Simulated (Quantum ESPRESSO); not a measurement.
# InP: pressure against volume, fitted and tested on a withheld row

The database entry behind the starting cell differs from later determinations by our own check (0.1 to 0.3 % short, probably kX units), so it need not match the best structure at ambient conditions.

System: InP, 1 In and 1 P in the cell, space group F-43m. From the study “InP (F-43m): modes at Γ and the response to a field”.

Method: DFT LDA, scalar-relativistic, plane waves, PseudoDojo norm-conserving pseudopotentials (Quantum ESPRESSO 7.5). Settings shared by all rows: cutoff 77 Ry, 12×12×12 k-mesh, fixed occupations, SCF threshold 1.00e-12 Ry.

Each row is one run; the cell is scaled evenly and the fractional positions agree within 0.0002.

Computed values, one withheld (times on 4 MPI ranks of Arm Neoverse V1, shared host):

```
volume (Å³/atom)  pressure (GPa)  time
          23.194           5.087  18 s
          23.934           2.332  19 s
          24.674               ?  19 s
          25.415          -1.963  19 s
          26.155          -3.621  21 s
```

Fit the rows given and predict the pressure at volume = 24.674 Å³/atom.

**Law.** The bulk modulus is B = −dP/d ln V, and it changes with volume, so the pressure is fitted as a parabola in u = ln(V/24.674). In symbols, P = c0 + c1 u + c2 u², with pressure in GPa.

**Fit.** Least squares on 4 rows gives c0 = 0.0029229, c1 = -71.7851 and c2 = 166.787.

```
volume (Å³/atom)          u  computed      fit  computed − fit
          23.194  -0.061856     5.087   5.0815          0.0055
          23.934   -0.03045     2.332   2.3434         -0.0114
          25.415   0.029589    -1.963  -1.9751          0.0121
          26.155    0.05829    -3.621  -3.6148         -0.0062
```

At V = 24.674, where u = 0, the slope gives B = −dP/d ln V = 71.8 GPa. The fit crosses zero pressure at u = 4.1e-5, V = 24.68 Å³/atom.

**Prediction.** At volume = 24.674 Å³/atom, u = 0, so the law predicts 0.0029 GPa. The computed value is 0.004 GPa, 0.0011 above the prediction. The row lies between fitted rows, so this is an interpolation.

[Host names and launcher messages were left out of these logs when they were recorded.]

[Logs are printed without paths, hosts, clocks, repeated set-up lines and the standing remarks that a program may print on its own settings, such as how far it seeks lower states.]

[Hosts, paths, dates, database ids (printed as entryN), source tags and the programs' standing remarks are cut or masked in the printed files.]
